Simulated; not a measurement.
# H_i (antibonding, by N) (0) in a 72-atom cell of GaN (P6_3mc), part 2 of 2

One charge state (0) of a hydrogen interstitial in GaN (P6_3mc), run in a cell of 72 host atoms with 1 H put in.

Plane-wave PAW DFT, r2SCAN; relaxation and single points of a defect supercell.

So far: The structure; Relaxing the atoms, r2SCAN.

## (2) Relaxing the atoms, r2SCAN (continued)

Level of this step: plane-wave PAW DFT, r2SCAN; relaxation of all atoms of a defect supercell; PAW set soft_1.

Step by step:

```csv
step,energy less that of the first step (eV),largest force component (eV/Å)
1,0.0000,3.7716
2,-2.2386,1.5443
3,-3.1228,0.9583
4,-3.3575,1.0413
5,-3.7061,1.3502
6,-4.0228,0.5596
7,-4.1022,0.2788
8,-4.1212,0.0234
9,-4.1214,0.0157
```

The atoms that moved most (Å, from the sites as typed, ahead of the random displacement, the mean shift of all atoms taken out):

```csv
atom,dx,dy,dz,length
H73,0.004,0.841,-0.747,1.125
N35,-0.003,-0.030,0.029,0.042
N60,0.022,-0.025,-0.012,0.035
N36,-0.018,-0.026,-0.013,0.034
N43,-0.020,-0.001,0.028,0.034
N67,0.015,0.000,0.029,0.033
Ga26,-0.003,-0.024,0.020,0.032
N32,0.003,-0.018,0.017,0.025
```

The largest force component ends at 0.0157 eV/Å, within the tolerance of 0.02 eV/Å. The energy fell by 4.12 eV, counted from the randomly displaced start.

Neighbours of H73 at the end:

```csv
atom,distance (Å)
Ga65,1.986
Ga41,1.987
Ga33,1.987
N67,2.137
N35,2.138
N43,2.144
N60,2.359
N68,2.361
N36,2.362
```

## (3) Single point

The relaxed structure is kept and the sampling changed to a 2×2×2 shifted mesh. This run also reports how far each state near the gap is spread, and the spin density at the nuclei.

The sampling is now a 2×2×2 shifted mesh.

q0_M1.point/input.yaml reads:

```yaml
crystal:
  checkpoint: "../q0_M1.relax.run"
  host: checkpoint
basis:
  ecutwfc: 500
  xc_grid: 2
hamiltonian:
  xc: r2scan
  pseudopotentials: { kind: paw, paw: { folder: soft_1 } }
kpoints:
  mp_grid: { grid: [2, 2, 2], shift: [0.5, 0.5, 0.5] }
magnetization:
  spin_polarized: true
  initial_magnetization: 1
  spin_locking: { lock_magnetization: hard }
scf:
  occupations: { method: fermi_dirac, width: 0.01 }
  max_iter: 100
output:
  forces: true
  eigenvalues: true
  charged_corrections:
    epsilon: [5.83, 5.83, 6.02]
    static_epsilon: [10.1, 10.1, 11.19]
    defect_position: [0.614274, 0.561881, 0.405413]
  eigenstates: { localisation: true }
  populations: true
  efg: {}
checkpoint:
  read: "../q0_M1.relax.run"
  write: "../q0_M1.point.run"
  compress: false
  write_wavefunctions: false
  write_every: 100000
```

The run is started by

```console
> dft run input.yaml --threads 8 --pin off --max-ram 15073MiB --backend cpu --events-out ev --progress --plain --runs-dir out
```

Numbers of over 12 decimals in the logs are rounded to 6 here.

The log of the run:

```text
[...]
crystal.checkpoint: the structure is that of <dir>, a `relax` run, at its step 9: its result, under r2scan at a charge of 0 e; 73 atoms read, 0 with a starting moment; crystal.structure_sha256 for this input is
[...]
Crystal: 73 atoms, lattice volume = 782.547 Å³
Basis set: ecut = 500 eV, 19861 PW (Γ), exchange–correlation on 144×144×150 points (8 copies of the dense FFT grid, shifted against one another)
Bands: 398, of which v1, the nominal top of the filled ones, is band 325 counted from 1 (324 counted from 0)
Symmetry: 1 space group operations
[...]
k-points: 4 of 8 (time reversal used)
[...]
Stability of the state it starts from, as read at its close in the collinear treatment: not read, because the mixer in use, unlike msr1, does not test its closes by its own steps (another_mixer); its run was given moments
Starting moments: Σ|m| = 1 μB on 73 of 73 sites; this step starts from the density that it was given
[...]
SCF iter   9: F=-150361.872441 eV  HF=-150361.872441 eV  |F-HF|=4.35e-8  |Δ(HF+E_count)|=   3.41e-8  Δρ=2.32e-6 (↑2.32e-6 ↓2.30e-6)  dr2=6.88e-8  dr2_τ=7.64e-10  dr2_m=3.07e-10  M=1.000 μB ∫|m|=1.138 μB  ethr=1.54e-11  ⟨swp⟩=3.0  Hψ=8356  notcnv=0
SCF 1 converged in 9 iterations: F = -150361.872441 eV  dr2 = 6.88e-8
[...]
this state was not tested for a lower state beside it, because the mixer in use, unlike msr1, does not test its closes by its own steps (another_mixer; see scf.mixing.algorithm and scf.lower_state_search)
SCF converged after 9 iterations
Magnetization: 1.0000 μB (325.0000 up, 324.0000 down)
Absolute magnetization: 1.1424 μB (∫|ρ↑−ρ↓|, with the PAW one-centre terms)
[...]
Per-site moments (μB) at R_I (Å): [(3.681739078788246e-5, 0.790266), (1.7857960697137048e-5, 0.790129), (0.00306108, 0.789284), [... 70 left out ...]
Free energy (F): -150361.872441 eV
[...]
Internal energy: -150361.872441 eV  (E = F + TS)
E sigma→0 (E₀):  -150361.872441 eV
Fermi energy:    11.352162 (↑ 12.098867, ↓ 11.183915) eV
[...]
--- Forces (eV/Å), atoms counted from 1 ---
  atom   1  Ga    -0.00299011     0.00210422     0.01119575
  atom   2  Ga     0.01580547    -0.01476384    -0.00176497
  [... 30 atoms left out ...]
  atom  33  Ga    -0.00459133    -0.02011165     0.01753990
  atom  34  Ga     0.02254589    -0.01764312     0.00211197
  atom  35  N      0.01420374     0.02167834    -0.01978955
  atom  36  N     -0.00527767     0.01878299    -0.00226970
  [... 4 atoms left out ...]
  atom  41  Ga    -0.01152110     0.00980815     0.00130578
  [... 1 atom left out ...]
  atom  43  N      0.02331478    -0.00795622    -0.00853309
  [... 14 atoms left out ...]
  atom  58  Ga    -0.00782545    -0.00892190    -0.00431133
  [... 1 atom left out ...]
  atom  60  N     -0.00629502     0.00739849    -0.01350984
  [... 6 atoms left out ...]
  atom  67  N     -0.01361067    -0.01972234    -0.02215839
  [... 5 atoms left out ...]
  atom  73  H     -0.00706630     0.00156934     0.01700429
  max |Σ_I F_I| component: 9.04e-3 eV/Å
--- PAW observables at the nuclei: V_zz in 10²¹ V/m², potentials from the cell's mean, atoms counted from 1 ---
  [... 64 lines on atoms farther from the defect left out ...]
  atom  33  Ga V_zz =    +1.343096   η = 0.5637   by run symmetry: allowed
            electrostatic potential = -4136.104958 V   contact ρ = 191343.997435 e/Å³   contact ρ_s (e/Å³): all electrons -0.508438, valence -0.509568
  atom  34  Ga V_zz =    +0.619171   η = 0.7246   by run symmetry: allowed
[...]
atom  35  N  V_zz =    +0.269224   η = 0.0702   by run symmetry: allowed
[...]
atom  36  N  V_zz =    -0.198787   η = 0.4066   by run symmetry: allowed
[...]
atom  41  Ga V_zz =    +1.306976   η = 0.5457   by run symmetry: allowed
[...]
atom  43  N  V_zz =    +0.282812   η = 0.0289   by run symmetry: allowed
[...]
atom  58  Ga V_zz =    +0.586783   η = 0.6318   by run symmetry: allowed
[...]
atom  60  N  V_zz =    -0.181802   η = 0.5742   by run symmetry: allowed
[...]
atom  67  N  V_zz =    +0.268275   η = 0.0830   by run symmetry: allowed
[...]
atom  73  H  V_zz =    -0.159637   η = 0.0228   by run symmetry: allowed
[...]
--- Band table (eV; the first three rows and the last of 8) ---
[...]
[... further k-points left out ...]
--- Löwdin populations: 73 sites ---
  site symbol       q [e]    m [muB]
     0     Ga     12.1350    -0.0003
     1     Ga     12.1355    -0.0001
  [... 30 atoms left out ...]
    32     Ga     12.1614    -0.0079
    33     Ga     12.1407    -0.0040
    34      N      5.8220     0.0593
    35      N      5.8285     0.0567
  [... 4 atoms left out ...]
    40     Ga     12.1617    -0.0077
  [... 1 atom left out ...]
    42      N      5.8221     0.0591
  [... 14 atoms left out ...]
    57     Ga     12.1408    -0.0040
  [... 1 atom left out ...]
    59      N      5.8284     0.0577
  [... 6 atoms left out ...]
    66      N      5.8220     0.0595
  [... 5 atoms left out ...]
    72      H      0.9594     0.5711
  spilling = 0.001736 (of n_electrons = 649.000000)
```

The job ended after 2.7 min (8 threads of Arm Neoverse V2, shared host; peak memory 13 GiB).

Under r2SCAN at a 2×2×2 shifted mesh the largest force component on this structure is 0.02 eV/Å.

States next to the filling edge at the first k-point, on the run's own zero (eigenstates.tsv). The participation number counts the atoms that a state is spread over, of 73; bands count from 0.

```csv
spin,band,energy (eV),occupation,participation,largest share on,share
down,318,9.526,1.00,43.8,N63,0.04
down,319,9.533,1.00,43.6,N60,0.04
down,320,9.594,1.00,46.5,N19,0.03
down,321,9.602,1.00,46.4,N60,0.03
down,322,9.836,1.00,49.1,N68,0.03
down,323,9.889,1.00,49.0,N36,0.03
down,324,12.431,0.00,4.8,H73,0.43
down,325,14.404,0.00,69.4,N28,0.02
down,326,15.140,0.00,60.6,N59,0.02
down,327,15.183,0.00,60.8,N40,0.03
down,328,15.273,0.00,70.5,Ga66,0.02
up,319,9.515,1.00,42.8,N52,0.04
up,320,9.576,1.00,48.1,N47,0.03
up,321,9.580,1.00,47.7,N16,0.03
up,322,9.814,1.00,48.9,N4,0.03
up,323,9.871,1.00,49.0,N31,0.03
up,324,10.424,1.00,7.6,H73,0.32
up,325,14.377,0.00,69.3,N28,0.02
up,326,15.131,0.00,60.8,N59,0.02
up,327,15.164,0.00,60.7,N40,0.03
up,328,15.261,0.00,70.4,Ga66,0.02
up,329,15.360,0.00,68.2,Ga62,0.02
```

Under r2SCAN at the first k-point of a 2×2×2 shifted mesh, the highest filled state is spin up, spread over 8 of 73 atoms, and the lowest empty one, 2.01 eV above it, is spin down, spread over 5 of 73 atoms.

Löwdin populations of the atoms near the centre, and their excess over far atoms of the same element, which can also hold differences between inequivalent host sites (the log counts sites from 0):

```csv
atom,distance from the centre (Å),electrons,excess
N35,1.05,5.822,-0.010
H73,1.13,0.959,-
Ga58,1.85,12.141,0.005
Ga34,1.85,12.141,0.005
Ga33,1.86,12.161,0.026
N67,2.39,5.822,-0.010
N43,2.40,5.822,-0.010
N36,2.74,5.829,-0.004
```

The largest moments in the atoms' spheres: H73 0.50, N67 0.05, N35 0.05, N43 0.05, N60 0.05, N68 0.05 μB.

Contact couplings A = (2/3) μ0 ge μB gN μN ρs / (2S h), for each element's most abundant magnetic isotope:

```csv
atom,isotope,distance from the centre (Å),contact spin density (e/Å³),A (MHz)
H73,1H,1.13,1.84,1216.3
Ga41,69Ga,2.83,-0.520,-82.8
Ga65,69Ga,2.83,-0.512,-81.7
Ga33,69Ga,1.86,-0.508,-81.1
Ga26,69Ga,2.96,0.471,75.1
Ga18,69Ga,4.23,0.471,75.0
Ga42,69Ga,4.24,0.445,71.0
N67,14N,2.39,0.335,16.1
N35,14N,1.05,0.334,16.0
N43,14N,2.40,0.325,15.6
```

From the caveats of place-levels on the r2SCAN run of this state at a 2×2×2 shifted mesh, each cut to its opening words:

- charge 0 (1 μB): flagged: stability check not made

## (4) What came out

| Quantity | Value |
| --- | --- |
| charge | 0 |
| total moment | 1.00 μB, locked in the input |
| energy gained in the first finished relaxation of this state as set up | 4.12 eV, from the start as set up |
| largest displacement from the places given at the start | 1.13 Å |
| neighbours of H73 | Ga 1.99, Ga 1.99, Ga 1.99, N 2.14, N 2.14, N 2.14 Å |
| highest filled state at the first k-point | spin up, spread over 8 of 73 atoms |
| lowest empty state at the first k-point | 2.01 eV above it, spin down, spread over 5 of 73 atoms |
| largest moment in an atom's sphere | 0.50 μB on H73 |
| largest contact hyperfine coupling | 1216 MHz (1H, H73) |

What this shows: At charge 0 the cell relaxes by 4.12 eV from its start (a figure that depends in part on that start) in its first finished relaxation; after the last one (r2SCAN) atoms stand up to 1.13 Å from the places given at the start; at the first k-point the highest filled state is spread over 8 of 73 atoms and the lowest empty one lies 2.01 eV above it. place-levels (r2SCAN) holds charge 0 at 1 μB, and puts (+1/0) at 2.71 eV and (0/−1) at 3.73 eV above the valence top, with a gap of 2.67 eV. The energy fell by 4.121 eV from the randomly displaced start; against the sites as typed, H73 ends farthest off, by 1.13 Å, once the mean shift is taken out. H73 ends 1.13 Å from where it was put, so the defect's name tells the start alone. Limits: r2SCAN makes the gap too small and tends to spread out bound carriers.

[Logs are printed without paths, hosts, clocks, repeated set-up lines and the standing remarks that a program may print on its own settings, such as how far it seeks lower states.]

[Hosts, paths, dates, database ids (printed as entryN), source tags and the programs' standing remarks are cut or masked in the printed files.]

[A defect's name tells the site on which it was built; relaxed atoms can leave that site.]

[For some hosts the program warned that the k-mesh of the response run may be too coarse for force constants and the static dielectric constant; such warnings are not shown here.]
